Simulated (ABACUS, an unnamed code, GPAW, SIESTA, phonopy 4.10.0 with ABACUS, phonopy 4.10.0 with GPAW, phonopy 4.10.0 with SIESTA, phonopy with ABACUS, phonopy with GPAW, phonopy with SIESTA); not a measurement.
## TlI (Pm-3m): modes at Γ in several programs

Wanted: relaxed cell and Γ modes of TlI (Pm-3m), from more than one program.

Calculated with ABACUS 3.10.1; DFT LDA, scalar-relativistic, plane waves, PseudoDojo norm-conserving pseudopotentials (first level).

Most raw output is cut from this account.

The database entry behind the starting cell differs from later determinations by our own check (0.1 to 0.3 % short, probably kX units), so it need not match the best structure at ambient conditions.

## 1. The starting structure

It takes space group Pm-3m (No. 221, cubic). The conventional cell has a = 4.198 Å, b = 4.198 Å, c = 4.198 Å, α = 90.00°, β = 90.00°, γ = 90.00°. Tl has 8 I at 3.64 Å nearest. I has 8 Tl at 3.64 Å nearest. Farther neighbours and most contacts between anions are not listed.

## 2. A first look

A cheap run with smearing and empty bands tells whether the crystal has a gap, which sets the smearing width and the k meshes later on.

This step: DFT LDA, scalar-relativistic, plane waves, PAW; PAW set soft_1 (unnamed code).

Input file input.yaml:

```yaml
crystal:
  lattice:
    - [4.198, 0.0, 0.0]
    - [0.0, 4.198, 0.0]
    - [0.0, 0.0, 4.198]
  atoms:
    - { symbol: Tl, position: [0.0, 0.0, 0.0] }
    - { symbol: I, position: [0.5, 0.5, 0.5] }
kpoints:
  mp_grid: { grid: [4, 4, 4] }
hamiltonian:
  xc: lda
  pseudopotentials: { kind: paw, paw: { folder: soft_1 }, xc_functional: pbe }
scf:
  occupations: { method: gaussian, width: 0.1 }
output:
  forces: true
  stress: true
  eigenvalues: true
```

Command:

```bash
dft run input.yaml --threads 2 --pin off --max-ram 5120MiB --backend cpu --events-out ev --progress --plain --runs-dir out
```

Elapsed: 0.61 s, on 2 threads of Intel Xeon at 2.80GHz (Skylake/Cascade Lake), shared host; peak memory 0.36 GiB.

Worked out from the results:

```yaml
pressure: -1.964 GPa
gap_on_the_k_mesh: 1.566 eV
volume_per_atom: 36.99 Å³
```

A gap of 1.6 eV opens on this mesh, so the crystal is taken as an insulator; the start stands at -2.0 GPa.

## 3. The level's own cell, ABACUS LDA

A level has its own equilibrium cell, which is sought here; levels that aren't relaxed below take the first one's cell. Plane waves with PseudoDojo NC potentials: the basis doesn't move with the atoms and converges with the cutoff.

This step: DFT LDA, scalar-relativistic, plane waves, PseudoDojo norm-conserving pseudopotentials (ABACUS 3.10.1).

Input file relax.py:

```python
import os
import numpy as np
from ase.io import read, write
import re
import subprocess
from ase.calculators.calculator import Calculator, all_changes
from ase.data import atomic_masses, atomic_numbers
from ase.units import Bohr, GPa
from ase.constraints import FixSymmetry
from ase.optimize import BFGS
from ase.filters import FrechetCellFilter

INPUT = """INPUT_PARAMETERS
calculation scf
basis_type pw
dft_functional lda
ecutwfc 73.0
pseudo_dir ../pseudo
smearing_method gauss
smearing_sigma 0.002
scf_thr 1e-10
scf_nmax 200
mixing_type broyden
mixing_beta 0.5
symmetry 1
cal_force 1
cal_stress 1
"""
KPT = "K_POINTS\n0\nGamma\n6 6 6 0 0 0\n"


class Abacus(Calculator):
    implemented_properties = ['energy', 'free_energy', 'forces', 'stress']

    def calculate(self, atoms=None, properties=None, system_changes=all_changes):
        super().calculate(atoms, properties, system_changes)
        a, d = self.atoms, self.directory
        elements = list(dict.fromkeys(a.symbols))
        stru = 'ATOMIC_SPECIES\n' + ''.join(f'{e} {atomic_masses[atomic_numbers[e]]:.4f} {e}.upf\n' for e in elements)
        stru += f'\nLATTICE_CONSTANT\n{1 / Bohr:.10f}\n\nLATTICE_VECTORS\n' + ''.join('%.10f %.10f %.10f\n' % tuple(v) for v in a.cell)
        stru += '\nATOMIC_POSITIONS\nDirect\n'
        for e in elements:
            x = a.get_scaled_positions(wrap=False)[a.symbols == e]
            stru += f'\n{e}\n0.0\n{len(x)}\n' + ''.join('%.10f %.10f %.10f 1 1 1\n' % tuple(v) for v in x)
        os.makedirs(d, exist_ok=True)
        for name, text in (('INPUT', INPUT), ('KPT', KPT), ('STRU', stru)):
            open(f'{d}/{name}', 'w').write(text)
        subprocess.run('abacus > abacus.out', shell=True, cwd=d, check=True)
        log = open(f'{d}/OUT.ABACUS/running_scf.log').read()
        if 'convergence has not been achieved' in log:
            raise RuntimeError('SCF not converged')
        rows = lambda head, n, k: np.array([l.split()[-3:] for l in log.split(head)[-1].split('\n') if len(l.split()) == k and re.search(r'\d\.\d', l)][:n], float)
        self.results['energy'] = self.results['free_energy'] = float(re.findall(r'!FINAL_ETOT_IS\s+(\S+)', log)[-1])
        self.results['forces'] = rows('TOTAL-FORCE (eV/Angstrom)', len(a), 4)
        if 'TOTAL-STRESS' in log:
            self.results['stress'] = -rows('TOTAL-STRESS (KBAR)', 3, 3).flat[[0, 4, 8, 5, 2, 1]] * 0.1 * GPa


def calculator(label):
    return Abacus(directory=label)

atoms = read('POSCAR')
atoms.set_constraint(FixSymmetry(atoms, symprec=1e-3))
atoms.calc = calculator('relax')
opt = BFGS(FrechetCellFilter(atoms), trajectory='relax.traj')
if not opt.run(fmax=0.002, steps=80):
    raise RuntimeError('relaxation not converged')
print('cell', atoms.cell.cellpar().round(4), 'volume per atom', round(atoms.get_volume() / len(atoms), 4))
```

Input file POSCAR:

```
Tl I 
 1.0000000000000000
     4.1980000000000004    0.0000000000000000    0.0000000000000000
     0.0000000000000000    4.1980000000000004    0.0000000000000000
     0.0000000000000000    0.0000000000000000    4.1980000000000004
 Tl  I  
   1   1
Direct
  0.0000000000000000  0.0000000000000000  0.0000000000000000
  0.5000000000000000  0.5000000000000000  0.5000000000000000
```

Command:

```bash
OMP_NUM_THREADS=2 python relax.py
```

The steps of the relaxation:

```csv
step,energy less that of the first step (eV),volume (Å³)
1,0.0000,73.98
2,-0.0101,73.19
3,-0.0496,66.01
4,-0.0512,67.22
5,-0.0513,67.07
```

```csv
"conventional cell, symmetrised",before,after,change
a (Å),4.198,4.063,-3.2 %
b (Å),4.198,4.063,-3.2 %
c (Å),4.198,4.063,-3.2 %
volume (Å³/atom),36.99,33.53,-9.3 %
```

Final coordinates:

```xyz
2
Lattice="4.0629 0.0000 0.0000 0.0000 4.0629 0.0000 0.0000 0.0000 4.0629" Properties=species:S:1:pos:R:3 pbc="T T T"
Tl    0.0000    0.0000    0.0000
I     2.0315    2.0315    2.0315
```

Worked out from the results:

```yaml
volume_per_atom: 33.53 Å³
```

The cutoff is raised for this step, since the stress converges more slowly than the forces and a low one would shrink the cell.

## 4. Displaced cells, ABACUS LDA (own cell)

At the zone centre all cells move alike, so single atoms of the unit cell are moved, by 0.03 Å along the few directions that symmetry leaves unlike.

forces.py, as its differences from relax.py of step 3:

```diff
@@ -8,5 +8,3 @@
 from ase.units import Bohr, GPa
-from ase.constraints import FixSymmetry
-from ase.optimize import BFGS
-from ase.filters import FrechetCellFilter
+from glob import glob
 
@@ -16,3 +14,3 @@
 dft_functional lda
-ecutwfc 73.0
+ecutwfc 62.0
 pseudo_dir ../pseudo
@@ -26,3 +24,3 @@
 cal_force 1
-cal_stress 1
+cal_stress 0
 """
@@ -61,8 +59,8 @@
 
-atoms = read('POSCAR')
-atoms.set_constraint(FixSymmetry(atoms, symprec=1e-3))
-atoms.calc = calculator('relax')
-opt = BFGS(FrechetCellFilter(atoms), trajectory='relax.traj')
-if not opt.run(fmax=0.002, steps=80):
-    raise RuntimeError('relaxation not converged')
-print('cell', atoms.cell.cellpar().round(4), 'volume per atom', round(atoms.get_volume() / len(atoms), 4))
+forces = []
+for name in sorted(glob('POSCAR-*')):
+    atoms = read(name, format='vasp')
+    atoms.calc = calculator(name.replace('POSCAR', 'disp'))
+    forces.append(atoms.get_forces())
+    print(name, 'energy', round(atoms.get_potential_energy(), 6), 'eV  largest force', round(float(abs(forces[-1]).max()), 5), 'eV/A', flush=True)
+np.save('forces.npy', np.array(forces))
```

Input file POSCAR:

```
Tl I 
 1.0000000000000000
     4.0629172999999996    0.0000000000000000    0.0000000000000000
     0.0000000000000000    4.0629172999999996    0.0000000000000000
     0.0000000000000000    0.0000000000000000    4.0629172999999996
 Tl  I  
   1   1
Direct
  0.0000000000000000  0.0000000000000000  0.0000000000000000
  0.5000000000000000  0.5000000000000000  0.5000000000000000
```

Input file displace.py:

```python
import phonopy
from phonopy.interface.calculator import read_crystal_structure, write_supercells_with_displacements

cell, info = read_crystal_structure('POSCAR', interface_mode='vasp')
ph = phonopy.Phonopy(cell, supercell_matrix=[1, 1, 1], primitive_matrix='P')
ph.generate_displacements(distance=0.03)
write_supercells_with_displacements('vasp', ph.supercell, ph.supercells_with_displacements)
ph.save('phonopy_disp.yaml')
print(len(ph.supercells_with_displacements), 'displaced supercells of', len(ph.supercell), 'atoms')
```

Command:

```bash
python displace.py
OMP_NUM_THREADS=2 python forces.py
```

Numbers from this step:

```yaml
net_force_left_over_by_displaced_cell: 0, 0 eV/Å
```

The largest force component is 0.012 eV/Å.

## 5. From forces to phonons, ABACUS LDA (own cell)

Forces over shifts give the constants, symmetry fills in the rest, and the drift of the forces is removed so that the acoustic modes vanish at Γ.

Input file phonons.py:

```python
import numpy as np
import phonopy

ph = phonopy.load('phonopy_disp.yaml', produce_fc=False, is_nac=False)
f = np.load('forces.npy')
ph.forces = f - f.mean(axis=1, keepdims=True)
ph.produce_force_constants()
ph.symmetrize_force_constants()
ph.run_qpoints([[0, 0, 0]])
print('THz', np.round(ph.qpoints.frequencies[0], 3))
ph.set_irreps([0, 0, 0], degeneracy_tolerance=0.05)
ph.show_irreps()
```

Command:

```bash
python phonons.py
```

Numbers from this step:

| Item | Value |
| --- | --- |
| highest optical zone-centre mode (no LO-TO term) | 37.66 cm⁻¹ |
| lowest optical zone-centre mode | 37.66 cm⁻¹ |

No LO-TO term; unit eigenvectors of the mass-weighted matrix. The modes at Γ (shares of kinetic energy by element, %):

```csv
mode,frequency (cm⁻¹),symmetry,Tl %,I %
1,0.0,T1u,62,38
2,0.0,T1u,62,38
3,0.0,T1u,62,38
4,37.7,T1u,38,62
5,37.7,T1u,38,62
6,37.7,T1u,38,62
```

Displacements in mode 6 (37.7 cm⁻¹), the largest set to 1:
```
Tl1  0.00  0.07 -0.62
I2   0.00 -0.12  1.00
```

The lowest optical mode at Γ lies at 38 cm⁻¹.

## 6. Forces on displaced atoms, GPAW LDA

Plane waves don't move with the atoms and converge with the cutoff; the PAW setups add fixed atomic parts.

This step: DFT LDA, scalar-relativistic, plane waves, GPAW PAW setups (GPAW 26.7.0).

Input file forces.py:

```python
import os
import numpy as np
from ase.io import read, write
from gpaw import GPAW, PW, FermiDirac
from glob import glob
from ase.parallel import parprint, world

def calculator(label):
    return GPAW(mode=PW(500), xc='LDA', kpts={'size': (6, 6, 6), 'gamma': True}, occupations=FermiDirac(0.01),
                convergence={'forces': 1e-4, 'density': 1e-7}, maxiter=200, txt=label + '.txt')

forces = []
for name in sorted(glob('POSCAR-*')):
    atoms = read(name, format='vasp')
    atoms.calc = calculator(name.replace('POSCAR', 'disp'))
    forces.append(atoms.get_forces())
    parprint(name, 'energy', round(atoms.get_potential_energy(), 6), 'eV  largest force', round(float(abs(forces[-1]).max()), 5), 'eV/A', flush=True)
if world.rank == 0:
    np.save('forces.npy', np.array(forces))
```

POSCAR is that of step 4.

displace.py is that of step 4.

Command:

```bash
python displace.py
mpirun -n 2 gpaw python forces.py
```

Worked out from the results:

```
net force left over, by displaced cell : 9.00e-5, 0 eV/Å
```

The largest force component is 0.011 eV/Å.

## 7. From forces to phonons, GPAW LDA

phonons.py is that of step 5.

Command:

```bash
python phonons.py
```

Worked out from the results:

- highest optical zone-centre mode (no LO-TO term): 35.78 cm⁻¹
- lowest optical zone-centre mode: 35.78 cm⁻¹

No LO-TO term; unit eigenvectors of the mass-weighted matrix. Modes at Γ, with each element's share of the kinetic energy:

```csv
mode,frequency (cm⁻¹),symmetry,Tl %,I %
1,0.0,T1u,62,38
2,0.0,T1u,62,38
3,0.0,T1u,62,38
4,35.8,T1u,38,62
5,35.8,T1u,38,62
6,35.8,T1u,38,62
```

The highest optical mode goes from 37.7 cm⁻¹ in the first level to 35.8 cm⁻¹ in the same cell.

## 8. Side by side: ABACUS LDA PseudoDojo 62 (own cell) and GPAW LDA 500

Modes are matched by rank at each shared wavevector, so modes of unlike symmetry can be paired where their order differs.

Numbers from this step:

```yaml
root_mean_square_difference: 1.88 cm⁻¹
largest_difference: 1.88 cm⁻¹
```

Mode numbers are those of the first run; the acoustic modes at Γ are left out. Frequencies side by side, by row:

```csv
q (reciprocal lattice),mode,ABACUS LDA PseudoDojo 62 (own cell) (cm⁻¹),GPAW LDA 500 (cm⁻¹)
0 0 0,4,37.66,35.78
0 0 0,5,37.66,35.78
0 0 0,6,37.66,35.78
```

The largest difference on the solved modes is 1.88 cm⁻¹, 5.0 % of the first level's highest frequency.

## 9. Relaxing the cell, SIESTA LDA SZP

A level has its own equilibrium cell, which is sought here; levels that aren't relaxed below take the first one's cell. Strictly confined atomic orbitals (SZP) keep the basis small; forces then carry an error of the basis and a ripple from the real-space grid.

This step: DFT LDA, numerical atomic orbitals (SZP), PseudoDojo norm-conserving pseudopotentials converted to PSML (SIESTA 5.4.2).

Input file relax.py:

```python
import os
import numpy as np
from ase.io import read, write
from ase.units import Rydberg
from ase.calculators.siesta import Siesta
from ase.calculators.siesta.parameters import Species
from ase.constraints import FixSymmetry
from ase.optimize import BFGS
from ase.filters import FrechetCellFilter

def calculator(label):
    return Siesta(label='siesta', directory=label, command='mpirun -n 2 siesta < PREFIX.fdf > PREFIX.out', xc='PW92', basis_set='SZP',
                  energy_shift=0.01 * Rydberg, mesh_cutoff=800 * Rydberg, spin='non-polarized', pseudo_path=os.path.abspath('pseudo'), symlink_pseudos=True,
                  species=[Species(symbol=e, basis_set='SZP', pseudopotential=e + '.psml') for e in ['Tl', 'I']],
                  fdf_arguments={'kgrid.MonkhorstPack': ['6 0 0 0.0', '0 6 0 0.0', '0 0 6 0.0'], 'SCF.DM.Tolerance': 1e-6, 'MaxSCFIterations': 200, 'SCF.MustConverge': True,
                                 'ElectronicTemperature': '0.01 eV', 'SCF.Mixer.Weight': 0.2, 'SCF.Mixer.History': 8, 'Diag.ParallelOverK': True,
                                 'Grid.CellSampling': ['0.5 0.5 0.0', '0.5 0.0 0.5', '0.0 0.5 0.5']})

atoms = read('POSCAR')
atoms.set_constraint(FixSymmetry(atoms, symprec=1e-3))
atoms.calc = calculator('relax')
opt = BFGS(FrechetCellFilter(atoms), trajectory='relax.traj')
if not opt.run(fmax=0.002, steps=80):
    raise RuntimeError('relaxation not converged')
print('cell', atoms.cell.cellpar().round(4), 'volume per atom', round(atoms.get_volume() / len(atoms), 4))
```

POSCAR is that of step 6.

Command:

```bash
python relax.py
```

The steps of the relaxation:

```csv
step,energy less that of the first step (eV),volume (Å³)
1,0.0000,67.07
2,-0.0003,66.95
3,-0.0010,66.28
```

```csv
"conventional cell, symmetrised",before,after,change
a (Å),4.063,4.047,-0.4 %
b (Å),4.063,4.047,-0.4 %
c (Å),4.063,4.047,-0.4 %
volume (Å³/atom),33.53,33.14,-1.2 %
```

Final coordinates:

```xyz
2
Lattice="4.0469 0.0000 0.0000 0.0000 4.0469 0.0000 0.0000 0.0000 4.0469" Properties=species:S:1:pos:R:3 pbc="T T T"
Tl    0.0000    0.0000    0.0000
I     2.0234    2.0234    2.0234
```

Worked out from the results:

```yaml
volume_per_atom: 33.14 Å³
```

Its volume is 1.2 % below that of the first level.

## 10. Forces on displaced atoms, SIESTA LDA SZP (own cell)

Input file forces.py:

```python
import os
import numpy as np
from ase.io import read, write
from ase.units import Rydberg
from ase.calculators.siesta import Siesta
from ase.calculators.siesta.parameters import Species
from glob import glob

def calculator(label):
    return Siesta(label='siesta', directory=label, command='mpirun -n 2 siesta < PREFIX.fdf > PREFIX.out', xc='PW92', basis_set='SZP',
                  energy_shift=0.01 * Rydberg, mesh_cutoff=800 * Rydberg, spin='non-polarized', pseudo_path=os.path.abspath('pseudo'), symlink_pseudos=True,
                  species=[Species(symbol=e, basis_set='SZP', pseudopotential=e + '.psml') for e in ['Tl', 'I']],
                  fdf_arguments={'kgrid.MonkhorstPack': ['6 0 0 0.0', '0 6 0 0.0', '0 0 6 0.0'], 'SCF.DM.Tolerance': 1e-6, 'MaxSCFIterations': 200, 'SCF.MustConverge': True,
                                 'ElectronicTemperature': '0.01 eV', 'SCF.Mixer.Weight': 0.2, 'SCF.Mixer.History': 8, 'Diag.ParallelOverK': True,
                                 'Grid.CellSampling': ['0.5 0.5 0.0', '0.5 0.0 0.5', '0.0 0.5 0.5']})

forces = []
for name in sorted(glob('POSCAR-*')):
    atoms = read(name, format='vasp')
    atoms.calc = calculator(name.replace('POSCAR', 'disp'))
    forces.append(atoms.get_forces())
    print(name, 'energy', round(atoms.get_potential_energy(), 6), 'eV  largest force', round(float(abs(forces[-1]).max()), 5), 'eV/A', flush=True)
np.save('forces.npy', np.array(forces))
```

Input file POSCAR:

```
Tl I 
 1.0000000000000000
     4.0468685999999998    0.0000000000000000    0.0000000000000000
     0.0000000000000000    4.0468685999999998    0.0000000000000000
     0.0000000000000000    0.0000000000000000    4.0468685999999998
 Tl  I  
   1   1
Direct
  0.0000000000000000  0.0000000000000000  0.0000000000000000
  0.5000000000000000  0.5000000000000000  0.5000000000000000
```

displace.py is that of step 6.

Command:

```bash
python displace.py
python forces.py
```

Worked out from the results:

* net force left over, by displaced cell: 1.00e-5, 3.00e-5 eV/Å

The largest force component is 0.025 eV/Å.

## 11. From forces to phonons, SIESTA LDA SZP (own cell)

phonons.py is that of step 7.

Command:

```bash
python phonons.py
```

Worked out from the results:

- highest optical zone-centre mode (no LO-TO term): 54.01 cm⁻¹
- lowest optical zone-centre mode: 54.01 cm⁻¹

No LO-TO term; unit eigenvectors of the mass-weighted matrix. Modes at Γ, with each element's share of the kinetic energy:

```csv
mode,frequency (cm⁻¹),symmetry,Tl %,I %
1,0.0,T1u,62,38
2,0.0,T1u,62,38
3,0.0,T1u,62,38
4,54.0,T1u,38,62
5,54.0,T1u,38,62
6,54.0,T1u,38,62
```

The highest optical mode goes from 38 cm⁻¹ in the first level to 54 cm⁻¹, in a cell 1.2 % smaller, far more than the cell should explain.

## 12. Side by side: ABACUS LDA PseudoDojo 62 (own cell) and SIESTA LDA SZP (own cell)

Numbers from this step:

```
root-mean-square difference : 16.35 cm⁻¹
largest difference          : 16.35 cm⁻¹
```

Optical modes, paired by symmetry label. Frequencies side by side, by row:

```csv
q (reciprocal lattice),mode,ABACUS LDA PseudoDojo 62 (own cell) (cm⁻¹),SIESTA LDA SZP (own cell) (cm⁻¹)
0 0 0,4,37.66,54.01
0 0 0,5,37.66,54.01
0 0 0,6,37.66,54.01
```

The largest difference on the solved modes is 16.4 cm⁻¹, 43 % of the first level's highest frequency, on a mode that goes from 38 to 54 cm⁻¹. With one functional a miss of this size is no scatter between programs: it points to the atomic-orbital basis or the pseudopotentials of the second run.

## 13. The ladder

Results are set side by side.

Optical modes at the zone centre, no LO-TO term. Levels:

```csv
level,volume (Å³/atom),highest (cm⁻¹),median (cm⁻¹),lowest optical (cm⁻¹),imaginary modes
ABACUS LDA PseudoDojo 62 (own cell),33.53,37.7,37.7,37.7,0
GPAW LDA 500,33.53,35.8,35.8,35.8,0
SIESTA LDA SZP (own cell),33.14,54,54,54,0
```

The highest mode spans 35.8 to 54.0 cm⁻¹ over the rows.

## 14. Outcome

```yaml
space_group_after_relaxation: Pm-3m
highest_and_lowest_optical_mode_abacus_lda_pseudodojo_62_own_cell: 38 and 38 cm⁻¹
highest_and_lowest_optical_mode_gpaw_lda_500: 36 and 36 cm⁻¹
highest_and_lowest_optical_mode_siesta_lda_szp_own_cell: 54 and 54 cm⁻¹
highest_optical_zone_centre_mode_no_lo_to_term_first_level: 37.7 cm⁻¹
```

What this shows: With ABACUS LDA the optical modes of TlI at the zone centre lie at 38 cm⁻¹, so it is stable at Γ. Without the LO-TO term the highest polar mode is the transverse one. In the first level's cell, GPAW LDA 500 misses ABACUS LDA PseudoDojo 62 by 5.0 % of its highest frequency (root mean square). Each in its own relaxed cell, SIESTA LDA SZP misses ABACUS LDA PseudoDojo 62 by 43 % of its highest frequency (root mean square). GPAW LDA 500 and SIESTA LDA SZP (own cell) stand 48 % apart by the same measure. Where modes are paired by rank, a crossing of modes can hide larger changes than these shares show. No row of the table has an imaginary mode at the zone centre; other wavevectors were not solved. No LO-TO term was added to the displaced-cell results, so polar modes near Γ lack their splitting. These are harmonic frequencies at zero temperature: anharmonic shifts and linewidths and thermal expansion are left out. Spin-orbit coupling is left out, which can matter for the heavy elements here. The unnamed code's run uses PAW files made for PBE under another functional.

[Host names and launcher messages were left out of these logs when they were recorded.]

[Logs are printed without paths, hosts, clocks, repeated set-up lines and the standing remarks that a program may print on its own settings, such as how far it seeks lower states.]

[Hosts, paths, dates, database ids (printed as entryN), source tags and the programs' standing remarks are cut or masked in the printed files.]
